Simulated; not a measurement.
**NbN (P6_3/mmc): phonons and vibrational spectra**

Aim: the vibrations of NbN (P6_3/mmc), their spectra, and whether the structure is stable.

Method: DFT PBEsol, scalar-relativistic, plane waves, PAW.

### Step 1. Starting point

Symmetry: P6_3/mmc, No. 194, hexagonal system. Conventional cell: a = 2.967 Å, b = 2.967 Å, c = 5.538 Å, α = 90.00°, β = 90.00°, γ = 120.00°. Nearest to Nb lie 6 N at 2.20 Å. Nearest to N lie 6 Nb at 2.20 Å. Farther neighbours and most contacts between anions are not listed.

Structure file:

```cif
data_structure
_symmetry_space_group_name_H-M 'P 1'
_symmetry_Int_Tables_number 1
_cell_length_a 2.9670
_cell_length_b 2.9670
_cell_length_c 5.5380
_cell_angle_alpha 90.000
_cell_angle_beta 90.000
_cell_angle_gamma 120.000
_cell_volume 42.22
loop_
_atom_site_label
_atom_site_type_symbol
_atom_site_fract_x
_atom_site_fract_y
_atom_site_fract_z
_atom_site_occupancy
Nb1 Nb 0.33333 0.66667 0.25000 1
Nb2 Nb 0.66667 0.33333 0.75000 1
N3 N 0.00000 0.00000 0.00000 1
N4 N 0.00000 0.00000 0.50000 1
```

### Step 2. Bringing the structure to rest

Harmonic phonons are second derivatives at a point where the forces vanish, and they are wanted at zero stress, so atoms and cell are relaxed first.

input.yaml reads:

```yaml
crystal:
  lattice:
    - [2.967, 0.0, 0.0]
    - [-1.4835, 2.569497373, 0.0]
    - [0.0, 0.0, 5.538]
  atoms:
    - { symbol: Nb, position: [0.3333333333, 0.6666666667, 0.25] }
    - { symbol: Nb, position: [0.6666666667, 0.3333333333, 0.75] }
    - { symbol: "N", position: [0.0, 0.0, 0.0] }
    - { symbol: "N", position: [0.0, 0.0, 0.5] }
kpoints:
  mp_grid: { grid: [21, 21, 10] }
hamiltonian:
  xc: pbesol
scf:
  occupations: { method: gaussian, width: 0.1 }
output:
  forces: true
  stress: true
  eigenvalues: true
  write_density: true
  write_potential: true
  elf: true
  volumetric_format: npy
relax:
  adjacent_minimum: "off"
  f_tol: 0.005
  max_steps: 80
  cell: { stress_tol: 0.05 }
```

Run with:

```console
> dft run input.yaml --threads 8 --pin off --max-ram 14336MiB --backend cpu --events-out ev --progress --plain --runs-dir out
```

Numbers of over 12 decimals in the logs are rounded to 6 here.

What it wrote:

```text
Engine: dft, aarch64-unknown-linux-gnu
Pseudopotentials: kind: paw
Pseudopotential: Nb, paw, valence charge 13, recommended cutoff 420 eV (normal), Nb.paw
Pseudopotential: N, paw, valence charge 5, recommended cutoff 420 eV (normal), N.paw
Functional definition: PBEsol
  exchange = pbesol_x
  correlation = pbesol_c
Crystal: 4 atoms, lattice volume = 42.220 Å³
Basis set: ecut = 420 eV, 823 PW (Γ), exchange–correlation on 40×40×80 points (8 copies of the dense FFT grid, shifted against one another)
Bands: 22, of which v1, the nominal top of the filled ones, is band 18 counted from 1 (17 counted from 0)
Symmetry: 24 space group operations
Space group: P63/mmc (ITA 194), of the structure as read, at distance tolerance 3.5e-5 Å
k-points: 288 of 4410
Non-local potential: Nb, projectors of the file, l = 0: 3, l = 1: 2, l = 2: 2, l = 3: 1
Non-local potential: N, projectors of the file, l = 0: 2, l = 1: 2, l = 2: 1
PAW form: soft (Blöchl's): semilocal exchange-correlation on the pseudo side does not see the compensation charge
PAW frozen core: Nb, regenerated for the run's functional, and the local potential with it (the file was generated under x = pbe(κ = 0.804, μ = 0.219515), c = pbe(β = 0.066725))
PAW frozen core: N, regenerated for the run's functional, and the local potential with it (the file was generated under x = pbe(κ = 0.804, μ = 0.219515), c = pbe(β = 0.066725))
PAW one-centre angular grid: Nb, 590 points (default); XC on 64 Gauss nodes
PAW one-centre angular grid: N, 110 points (default); XC on 64 Gauss nodes
Initial density: superposition of atomic densities (neutral atoms: chi_scale 0, normalization atom), corrected by the library's trained network
Initial wavefunctions: pseudopotential atomic-orbital guess
Functional: x = pbesol(κ = 0.804, μ = 0.123457), c = pbesol(β = 0.046)
SCF iter   1: F=—  HF=-9753.134860 eV  |F-HF|=—  |Δ(HF+E_count)|=         —  Δρ=1.70e-2  dr2=1.02e-1  ethr=1.77e-3  ⟨swp⟩=5.1  Hψ=27678  notcnv=0
preconditioner: auto → Kerker (q_TF=auto, 2.657 Å⁻¹)  [metal: Δε(μ)=0.018 eV  Ē_g=9.051 eV  σ=0.100 eV  W_gap=0.10  n_scr=10 (ndim 8)  ℏωp=25.6 eV  f_vac=0.000  D(μ)=0.80/eV (n_scr^D=2)]
SCF iter   2: F=—  HF=-9753.114383 eV  |F-HF|=—  |Δ(HF+E_count)|=   2.05e-2  Δρ=6.75e-3  dr2=9.57e-3  ethr=2.84e-4  ⟨swp⟩=1.8  Hψ=9666  notcnv=0  defer=1
SCF iter   3: F=—  HF=-9753.113276 eV  |F-HF|=—  |Δ(HF+E_count)|=   1.11e-3  Δρ=3.29e-3  dr2=2.83e-3  ethr=2.66e-5  ⟨swp⟩=1.0  Hψ=6334  notcnv=0  defer=1
SCF iter   4: F=—  HF=-9753.112654 eV  |F-HF|=—  |Δ(HF+E_count)|=   6.22e-4  Δρ=4.12e-4  dr2=5.61e-5  ethr=7.86e-6  ⟨swp⟩=2.7  Hψ=9974  notcnv=0  defer=1
SCF iter   5: F=—  HF=-9753.112658 eV  |F-HF|=—  |Δ(HF+E_count)|=   3.61e-6  Δρ=7.28e-5  dr2=1.66e-6  ethr=1.56e-7  ⟨swp⟩=2.1  Hψ=8871  notcnv=0  defer=1
SCF iter   6: F=-9753.112658 eV  HF=-9753.112658 eV  |F-HF|=4.85e-8  |Δ(HF+E_count)|=   4.80e-8  Δρ=1.41e-5  dr2=7.70e-8  ethr=2.78e-10  ⟨swp⟩=6.7  Hψ=41169  notcnv=0
SCF 1 converged in 6 iterations: F = -9753.112658 eV  dr2 = 7.70e-8
  greatest PAW one-centre occupation: 0.998 electrons in one spin orbital (limit 2), on the Nb atom at site 1 (counted from 0), in its partial waves of l = 0
relax step   1: F+E_penalty+E_count = -9753.11265778 eV  Δ(F+E_penalty+E_count) = +0.000e0 eV  max|allowed force component| = 5.551e-17 eV/Å  Δτ_max = 0.0000 Å  P = -3.748 GPa  Ω = 42.220 Å³  (6 SCF iters, dr2 threshold 1.00e-7 eV, accepted)
Crystal: 4 atoms, lattice volume = 41.595 Å³
Basis set: ecut = 420 eV, 799 PW (Γ), exchange–correlation on 40×40×80 points (8 copies of the dense FFT grid, shifted against one another)
Initial density: handed on by an earlier stage of this run
Initial wavefunctions: those handed on with the density
iter 1 solved again at ethr=1.08e-5 eV; its pass at ethr=3.10e-3 eV (dr2=3.88e-3 eV) is discarded
SCF iter   1: F=—  HF=-9753.120333 eV  |F-HF|=—  |Δ(HF+E_count)|=         —  Δρ=2.99e-3  dr2=3.72e-3  ethr=1.08e-5  ⟨swp⟩=1.5  Hψ=36647  notcnv=0
preconditioner: auto → Kerker (q_TF=auto, 2.663 Å⁻¹)  [metal: Δε(μ)=0.025 eV  Ē_g=9.261 eV  σ=0.100 eV  W_gap=0.14  n_scr=10 (ndim 8)  ℏωp=25.7 eV  f_vac=0.000  D(μ)=0.78/eV (n_scr^D=2)]
SCF iter   2: F=—  HF=-9753.119488 eV  |F-HF|=—  |Δ(HF+E_count)|=   8.45e-4  Δρ=6.98e-4  dr2=1.25e-4  ethr=1.03e-5  ⟨swp⟩=2.0  Hψ=8792  notcnv=0
SCF iter   3: F=—  HF=-9753.119487 eV  |F-HF|=—  |Δ(HF+E_count)|=   7.15e-7  Δρ=3.72e-4  dr2=3.40e-5  ethr=3.46e-7  ⟨swp⟩=2.0  Hψ=9026  notcnv=0
SCF iter   4: F=—  HF=-9753.119481 eV  |F-HF|=—  |Δ(HF+E_count)|=   5.86e-6  Δρ=4.28e-5  dr2=6.01e-7  ethr=9.44e-8  ⟨swp⟩=2.0  Hψ=10843  notcnv=0
SCF iter   5: F=-9753.119481 eV  HF=-9753.119481 eV  |F-HF|=4.46e-9  |Δ(HF+E_count)|=   2.29e-8  Δρ=6.13e-6  dr2=1.37e-8  ethr=1.11e-9  ⟨swp⟩=9.1  Hψ=42444  notcnv=0
SCF 2 converged in 5 iterations: F = -9753.119481 eV  dr2 = 1.37e-8
relax step   2: F+E_penalty+E_count = -9753.11948107 eV  Δ(F+E_penalty+E_count) = -6.823e-3 eV  max|allowed force component| = 1.665e-16 eV/Å  Δτ_max = 0.0000 Å  P = +1.314 GPa  Ω = 41.595 Å³  energy of the carried Pulay correction = +1.659e-3 eV  (5 SCF iters, dr2 threshold 4.00e-7 eV, accepted)
Crystal: 4 atoms, lattice volume = 41.753 Å³
iter 1 solved again at ethr=8.95e-7 eV; its pass at ethr=3.10e-3 eV (dr2=3.22e-4 eV) is discarded
SCF iter   1: F=—  HF=-9753.119807 eV  |F-HF|=—  |Δ(HF+E_count)|=         —  Δρ=7.83e-4  dr2=2.59e-4  ethr=8.95e-7  ⟨swp⟩=2.0  Hψ=36278  notcnv=0
preconditioner: auto → Kerker (q_TF=auto, 2.662 Å⁻¹)  [metal: Δε(μ)=0.015 eV  Ē_g=9.213 eV  σ=0.100 eV  W_gap=0.08  n_scr=10 (ndim 8)  ℏωp=25.7 eV  f_vac=0.000  D(μ)=0.79/eV (n_scr^D=2)]
SCF iter   2: F=—  HF=-9753.119762 eV  |F-HF|=—  |Δ(HF+E_count)|=   4.49e-5  Δρ=1.88e-4  dr2=9.17e-6  ethr=7.19e-7  ⟨swp⟩=2.0  Hψ=8876  notcnv=0
SCF iter   3: F=—  HF=-9753.119761 eV  |F-HF|=—  |Δ(HF+E_count)|=   1.19e-6  Δρ=9.96e-5  dr2=2.53e-6  ethr=1.11e-9  ⟨swp⟩=10.0  Hψ=46679  notcnv=0
SCF iter   4: F=-9753.119760 eV  HF=-9753.119760 eV  |F-HF|=8.18e-9  |Δ(HF+E_count)|=   4.98e-7  Δρ=1.11e-5  dr2=3.82e-8  ethr=1.11e-9  ⟨swp⟩=6.3  Hψ=41463  notcnv=0
SCF 3 converged in 4 iterations: F = -9753.119760 eV  dr2 = 3.82e-8
relax step   3: F+E_penalty+E_count = -9753.11976006 eV  Δ(F+E_penalty+E_count) = -2.790e-4 eV  max|allowed force component| = 1.665e-16 eV/Å  Δτ_max = 0.0000 Å  P = +0.000 GPa  Ω = 41.753 Å³  energy of the carried Pulay correction = +1.239e-3 eV  (4 SCF iters, dr2 threshold 4.00e-7 eV, accepted)
[...]
relax step   4: F+E_penalty+E_count = -9753.11973413 eV  Δ(F+E_penalty+E_count) = +2.593e-5 eV  max|allowed force component| = 3.701e-17 eV/Å  Δτ_max = 0.0000 Å  P = -0.058 GPa  Ω = 41.760 Å³  energy of the carried Pulay correction = +1.219e-3 eV  (4 SCF iters, dr2 threshold 2.44e-8 eV, rejected (line search))
[...]
relax step   5: F+E_penalty+E_count = -9753.11976366 eV  Δ(F+E_penalty+E_count) = -3.594e-6 eV  max|allowed force component| = 1.110e-16 eV/Å  Δτ_max = 0.0000 Å  P = +0.000 GPa  Ω = 41.753 Å³  energy of the carried Pulay correction = +1.238e-3 eV  (5 SCF iters, accepted)
[...]
relax step   6: F+E_penalty+E_count = -9753.11857791 eV  Δ(F+E_penalty+E_count) = +1.186e-3 eV  max|allowed force component| = 7.401e-17 eV/Å  Δτ_max = 0.0000 Å  P = -0.043 GPa  Ω = 41.753 Å³  stress off target by 5.13e-2 GPa  SCF on the basis re-selected at this cell (its energy is not comparable with the rows above)  (4 SCF iters)
[...]
relax step   7: F+E_penalty+E_count = -9753.11859249 eV  Δ(F+E_penalty+E_count) = -1.458e-5 eV  max|allowed force component| = 3.701e-17 eV/Å  Δτ_max = 0.0000 Å  P = -0.000 GPa  Ω = 41.748 Å³  energy of the carried Pulay correction = +1.385e-5 eV  (3 SCF iters, dr2 threshold 6.57e-9 eV, accepted)
iter 1 solved again at ethr=7.38e-9 eV; its pass at ethr=3.10e-3 eV (dr2=2.66e-6 eV) is discarded
SCF iter   1: F=—  HF=-9753.118569 eV  |F-HF|=—  |Δ(HF+E_count)|=         —  Δρ=3.21e-6  dr2=2.37e-9  ethr=7.38e-9  ⟨swp⟩=3.6  Hψ=47910  notcnv=0
SCF iter   2: F=—  HF=-9753.118582 eV  |F-HF|=—  |Δ(HF+E_count)|=   1.36e-5  Δρ=1.84e-6  dr2=9.92e-10  ethr=6.58e-12  ⟨swp⟩=2.0  Hψ=11358  notcnv=0
SCF iter   3: F=—  HF=-9753.118582 eV  |F-HF|=—  |Δ(HF+E_count)|=  1.67e-10  Δρ=8.82e-7  dr2=2.00e-10  ethr=2.75e-12  ⟨swp⟩=2.0  Hψ=9035  notcnv=0
SCF iter   4: F=-9753.118582 eV  HF=-9753.118582 eV  |F-HF|=5.46e-12  |Δ(HF+E_count)|=  3.82e-11  Δρ=2.65e-7  dr2=1.58e-11  ethr=1.00e-12  ⟨swp⟩=4.1  Hψ=29155  notcnv=0
SCF 8 converged in 4 iterations: F = -9753.118582 eV  dr2 = 1.58e-11
relax step   8: F+E_penalty+E_count = -9753.11858214 eV  Δ(F+E_penalty+E_count) = +1.035e-5 eV  max|allowed force component| = 3.701e-17 eV/Å  Δτ_max = 0.0000 Å  P = -0.001 GPa  Ω = 41.748 Å³  stress off target by 6.85e-4 GPa  SCF on the basis re-selected at this cell (its energy is not comparable with the rows above)  (4 SCF iters)
basis re-selected at this cell: Δ(F+E_penalty+E_count) = +1.035e-5 eV, ΔP = -0.000 GPa vs the last step (what re-selecting the basis moved, of the pressure what is left beyond the Pulay correction that the steps carried, after the strain that the cell walked since its last selection, with what the two solves' SCF thresholds leave and, on support functions, any second-order correction that the steps lacked; it is no m [...]
SCF converged after 4 iterations
Free energy (F): -9753.118582 eV
Harris-Foulkes:  -9753.118582 eV  (|F-HF|=5.46e-12)
Internal energy: -9753.114636 eV  (E = F + TS)
E sigma→0 (E₀):  -9753.116609 eV
Entropy (-TS):   -0.003947 eV (-0.987 meV/atom)
Fermi energy:    20.452396 eV
--- Per-component energies (eV) ---
  E_band       = -13.372337
  E_kinetic    = 1057.913995
  E_local      = -1425.113266  (includes V_loc(G=0)·N_el)
  E_nonlocal   = 330.320919
  E_hartree    = 429.907860
  E_xc         = -471.847935
  E_vxc        = -582.234934  (∫ρ·V_xc dr)
  E_paw        = -6279.253052  (= ΣΔE_a)
  E_vpaw       = -254.075002  (= ΣTr[D̂ρ^β])
  E_aug_tail   = 0.000207  (compensation charges beyond the density's cutoff)
  E_ewald      = -3395.476979
  E_core_change = 0.433616  (= ΣΔE_core)
  E_smearing   = -0.003947  (= −TS)
  E_closure    = -0.000000  (closes the sum)
  Σ components = -9753.118582   (vs F -9753.118582, Δ=0.00e0)
--- Forces (eV/Å), atoms counted from 1 ---
  atom   1  Nb    -0.00000000     0.00000000     0.00000000
  atom   2  Nb    -0.00000000    -0.00000000     0.00000000
  atom   3  N      0.00000000     0.00000000    -0.00000000
  atom   4  N      0.00000000     0.00000000     0.00000000
  max |Σ_I F_I| component: 1.85e-17 eV/Å
--- Stress (GPa, compression-positive) ---
       -0.000685      -0.000000       0.000000
       -0.000000      -0.000685       0.000000
        0.000000       0.000000      -0.000439
  P = ⅓ Tr σ = -0.0006 GPa (-0.006 kbar)
--- Band table (eV; the first three rows and the last of 288) ---
  k-point 0: bands = [... 14 lower, 16.2625, 17.5007, 17.6795, 19.3422, 19.3422, 20.7177, 20.7177, 21.1126]
  k-point 1: bands = [... 14 lower, 16.1980, 16.8207, 18.3091, 19.4604, 19.4604, 20.7782, 20.7782, 21.0980]
  k-point 2: bands = [... 14 lower, 16.0358, 16.0358, 18.9549, 19.7796, 19.7796, 20.9443, 20.9443, 21.0471]
  k-point 287: bands = [... 14 lower, 15.4475, 15.4475, 19.7851, 19.7851, 22.1847, 22.1847, 23.9466, 23.9466]
--- Relaxed structure (6 steps of the walk, 5 accepted, 2 SCFs on fresh bases) ---
  F+E_penalty+E_count = -9753.11858214 eV   max|allowed force component| = 3.701e-17 eV/Å   (the final SCF, on the basis selected at the relaxed cell)
  cell:  # Å, volume = 41.7476 Å³
    - [2.958750, 0, 0.0]
    - [-1.479375, 2.562353, 0.0]
    - [0.0, 0.0, 5.506613]
  atoms:
    - { symbol: Nb, position: [0.333333, 0.666667, 0.25] }
    - { symbol: Nb, position: [0.666667, 0.333333, 0.75] }
    - { symbol: N, position: [0, 0, 0] }
    - { symbol: N, position: [0, 0, 0.5] }
```

It took 13 s on 8 threads of Arm Neoverse V2, shared host; peak memory 0.55 GiB.

The steps of the relaxation:

```csv
step,energy less that of the first step (eV),largest force component (eV/Å),pressure (GPa),volume (Å³)
1,0.0000,0.0000,-3.75,42.22
2,-0.0068,0.0000,1.31,41.60
3,-0.0071,0.0000,0.00,41.75
4,-0.0071,0.0000,-0.06,41.76
5,-0.0071,0.0000,0.00,41.75
6*,-0.0059,0.0000,-0.04,41.75
7,-0.0059,0.0000,0.00,41.75
8*,-0.0059,0.0000,0.00,41.75
```

Relaxation steps marked * repeat the geometry before them on a plane-wave basis chosen anew for their cell, so energy and pressure can jump there. Relaxation step 4 was tried and not accepted.

The run keeps the 24 symmetry operations that it works with, so distortions that break them were not tested.

```csv
"conventional cell, symmetrised",before,after,change
a (Å),2.967,2.959,-0.3 %
b (Å),2.967,2.959,-0.3 %
c (Å),5.538,5.507,-0.6 %
volume (Å³/atom),10.56,10.44,-1.1 %
```

Final coordinates:

```
Nb N
1.0
     2.95875    0.00000    0.00000
    -1.47938    2.56235    0.00000
     0.00000    0.00000    5.50661
Nb N
2 2
Direct
  0.33333 0.66667 0.25000
  0.66667 0.33333 0.75000
  0.00000 0.00000 0.00000
  0.00000 0.00000 0.50000
```

This step gave:

* pressure: -6.03e-4 GPa
* volume per atom: 10.44 Å³
* gap on the k-mesh: 0 eV

Valence density in the ac plane at fractional y = 1.000, with atoms of N within 0.2 Å of it. It is the smooth field of the valence electrons, not physical close to the nuclei.

Values in e/Å³, 24 rows by 15 columns, each cell a mean:
```
3.5 3.4 2.5 1.4 0.8 0.4 0.3 0.2 0.2 0.3 0.4 0.8 1.4 2.5 3.4
2.6 2.4 1.7 1.0 0.6 0.4 0.3 0.2 0.2 0.3 0.4 0.6 1.0 1.7 2.4
1.3 1.2 0.9 0.7 0.5 0.4 0.4 0.4 0.4 0.4 0.4 0.5 0.7 0.9 1.2
0.6 0.6 0.5 0.4 0.4 0.5 0.5 0.6 0.6 0.5 0.5 0.4 0.4 0.5 0.6
0.3 0.3 0.3 0.3 0.4 0.6 0.8 1.0 1.0 0.8 0.6 0.4 0.3 0.3 0.3
0.3 0.3 0.3 0.3 0.4 0.7 1.0 1.2 1.2 1.0 0.7 0.4 0.3 0.3 0.3
0.3 0.3 0.3 0.3 0.4 0.6 0.9 1.1 1.1 0.9 0.6 0.4 0.3 0.3 0.3
0.6 0.5 0.5 0.4 0.4 0.5 0.6 0.7 0.7 0.6 0.5 0.4 0.4 0.5 0.5
1.2 1.1 0.9 0.6 0.5 0.4 0.4 0.4 0.4 0.4 0.4 0.5 0.6 0.9 1.1
2.5 2.2 1.6 1.0 0.6 0.4 0.3 0.3 0.3 0.3 0.4 0.6 1.0 1.6 2.2
3.4 3.3 2.4 1.4 0.7 0.4 0.3 0.2 0.2 0.3 0.4 0.7 1.4 2.4 3.3
3.5 3.6 2.9 1.6 0.8 0.4 0.3 0.2 0.2 0.3 0.4 0.8 1.6 2.9 3.6
3.5 3.4 2.5 1.4 0.8 0.4 0.3 0.2 0.2 0.3 0.4 0.8 1.4 2.5 3.4
2.6 2.4 1.7 1.0 0.6 0.4 0.3 0.2 0.2 0.3 0.4 0.6 1.0 1.7 2.4
1.3 1.2 0.9 0.7 0.5 0.4 0.4 0.4 0.4 0.4 0.4 0.5 0.7 0.9 1.2
0.6 0.6 0.5 0.4 0.4 0.5 0.5 0.6 0.6 0.5 0.5 0.4 0.4 0.5 0.6
0.3 0.3 0.3 0.3 0.4 0.6 0.8 1.0 1.0 0.8 0.6 0.4 0.3 0.3 0.3
0.3 0.3 0.3 0.3 0.4 0.7 1.0 1.2 1.2 1.0 0.7 0.4 0.3 0.3 0.3
0.3 0.3 0.3 0.3 0.4 0.6 0.9 1.1 1.1 0.9 0.6 0.4 0.3 0.3 0.3
0.6 0.5 0.5 0.4 0.4 0.5 0.6 0.7 0.7 0.6 0.5 0.4 0.4 0.5 0.5
1.2 1.1 0.9 0.6 0.5 0.4 0.4 0.4 0.4 0.4 0.4 0.5 0.6 0.9 1.1
2.5 2.2 1.6 1.0 0.6 0.4 0.3 0.3 0.3 0.3 0.4 0.6 1.0 1.6 2.2
3.4 3.3 2.4 1.4 0.7 0.4 0.3 0.2 0.2 0.3 0.4 0.7 1.4 2.4 3.3
3.5 3.6 2.9 1.6 0.8 0.4 0.3 0.2 0.2 0.3 0.4 0.8 1.6 2.9 3.6
```
Columns run along a (3.0 Å), rows up along c (5.5 Å). Atoms in or near the plane, at fractional coordinates: N at (0.00, 0.00), N at (0.00, 0.50).

ELF in the ac plane at fractional y = 1.000, with atoms of N within 0.2 Å of it. It is the smooth field of the valence electrons, not physical close to the nuclei.

Ten even steps from '0' (0.00) to '9' (0.81):
```
248996311369984
789984111148998
999852111125899
997521111112579
654212344321245
222123566532122
111124677642111
222123566532122
654212344321245
997521111112579
999852111125899
789984111148998
248996311369984
027997311379972
248996311369984
789984111148998
999852111125899
997521111112579
654212344321245
222123566532122
111124677642111
222123566532122
654212344321245
997521111112579
999852111125899
789984111148998
248996311369984
027997311379972
```
Columns run along a (3.0 Å), rows up along c (5.5 Å). Atoms in or near the plane, at fractional coordinates: N at (0.00, 0.00), N at (0.00, 0.50).

Electrostatic potential energy in the ac plane at fractional y = 1.000, with atoms of N within 0.2 Å of it. With pseudopotentials it is smooth inside the atoms' cores, unlike the true potential.

Ten even steps from '_' (-45 eV) to '@' (19 eV):
```
____::**@@@@@@@@@@@@@@@@**::__
..::++%%@@@@@@@@@@@@@@@@%%++::
****%%@@@@@@@@@@@@@@@@@@@@%%**
@@@@@@@@@@%%%%%%%%%%%%@@@@@@@@
@@@@@@@@@@%%########%%@@@@@@@@
@@@@@@@@%%##********##%%@@@@@@
@@@@@@@@%%##**++++**##%%@@@@@@
@@@@@@@@%%##********##%%@@@@@@
@@@@@@@@@@%%########%%@@@@@@@@
@@@@@@@@@@%%%%%%%%%%%%@@@@@@@@
****%%@@@@@@@@@@@@@@@@@@@@%%**
..::++%%@@@@@@@@@@@@@@@@%%++::
____::**@@@@@@@@@@@@@@@@**::__
____..**@@@@@@@@@@@@@@@@**..__
____::**@@@@@@@@@@@@@@@@**::__
..::++%%@@@@@@@@@@@@@@@@%%++::
****%%@@@@@@@@@@@@@@@@@@@@%%**
@@@@@@@@@@%%%%%%%%%%%%@@@@@@@@
@@@@@@@@@@%%########%%@@@@@@@@
@@@@@@@@%%##********##%%@@@@@@
@@@@@@@@%%##**++++**##%%@@@@@@
@@@@@@@@%%##********##%%@@@@@@
@@@@@@@@@@%%########%%@@@@@@@@
@@@@@@@@@@%%%%%%%%%%%%@@@@@@@@
****%%@@@@@@@@@@@@@@@@@@@@%%**
..::++%%@@@@@@@@@@@@@@@@%%++::
____::**@@@@@@@@@@@@@@@@**::__
____..**@@@@@@@@@@@@@@@@**..__
```
Columns run along a (3.0 Å; values clipped at the 3rd and 97th percentile), rows up along c (5.5 Å). Atoms in or near the plane, at fractional coordinates: N at (0.00, 0.00), N at (0.00, 0.50).

In this step the volume went from 10.56 to 10.44 Å³/atom.

(Part 1 of 2 ends here.)

[Logs are printed without paths, hosts, clocks, repeated set-up lines and the standing remarks that a program may print on its own settings, such as how far it seeks lower states.]

[Hosts, paths, dates, database ids (printed as entryN), source tags and the programs' standing remarks are cut or masked in the printed files.]
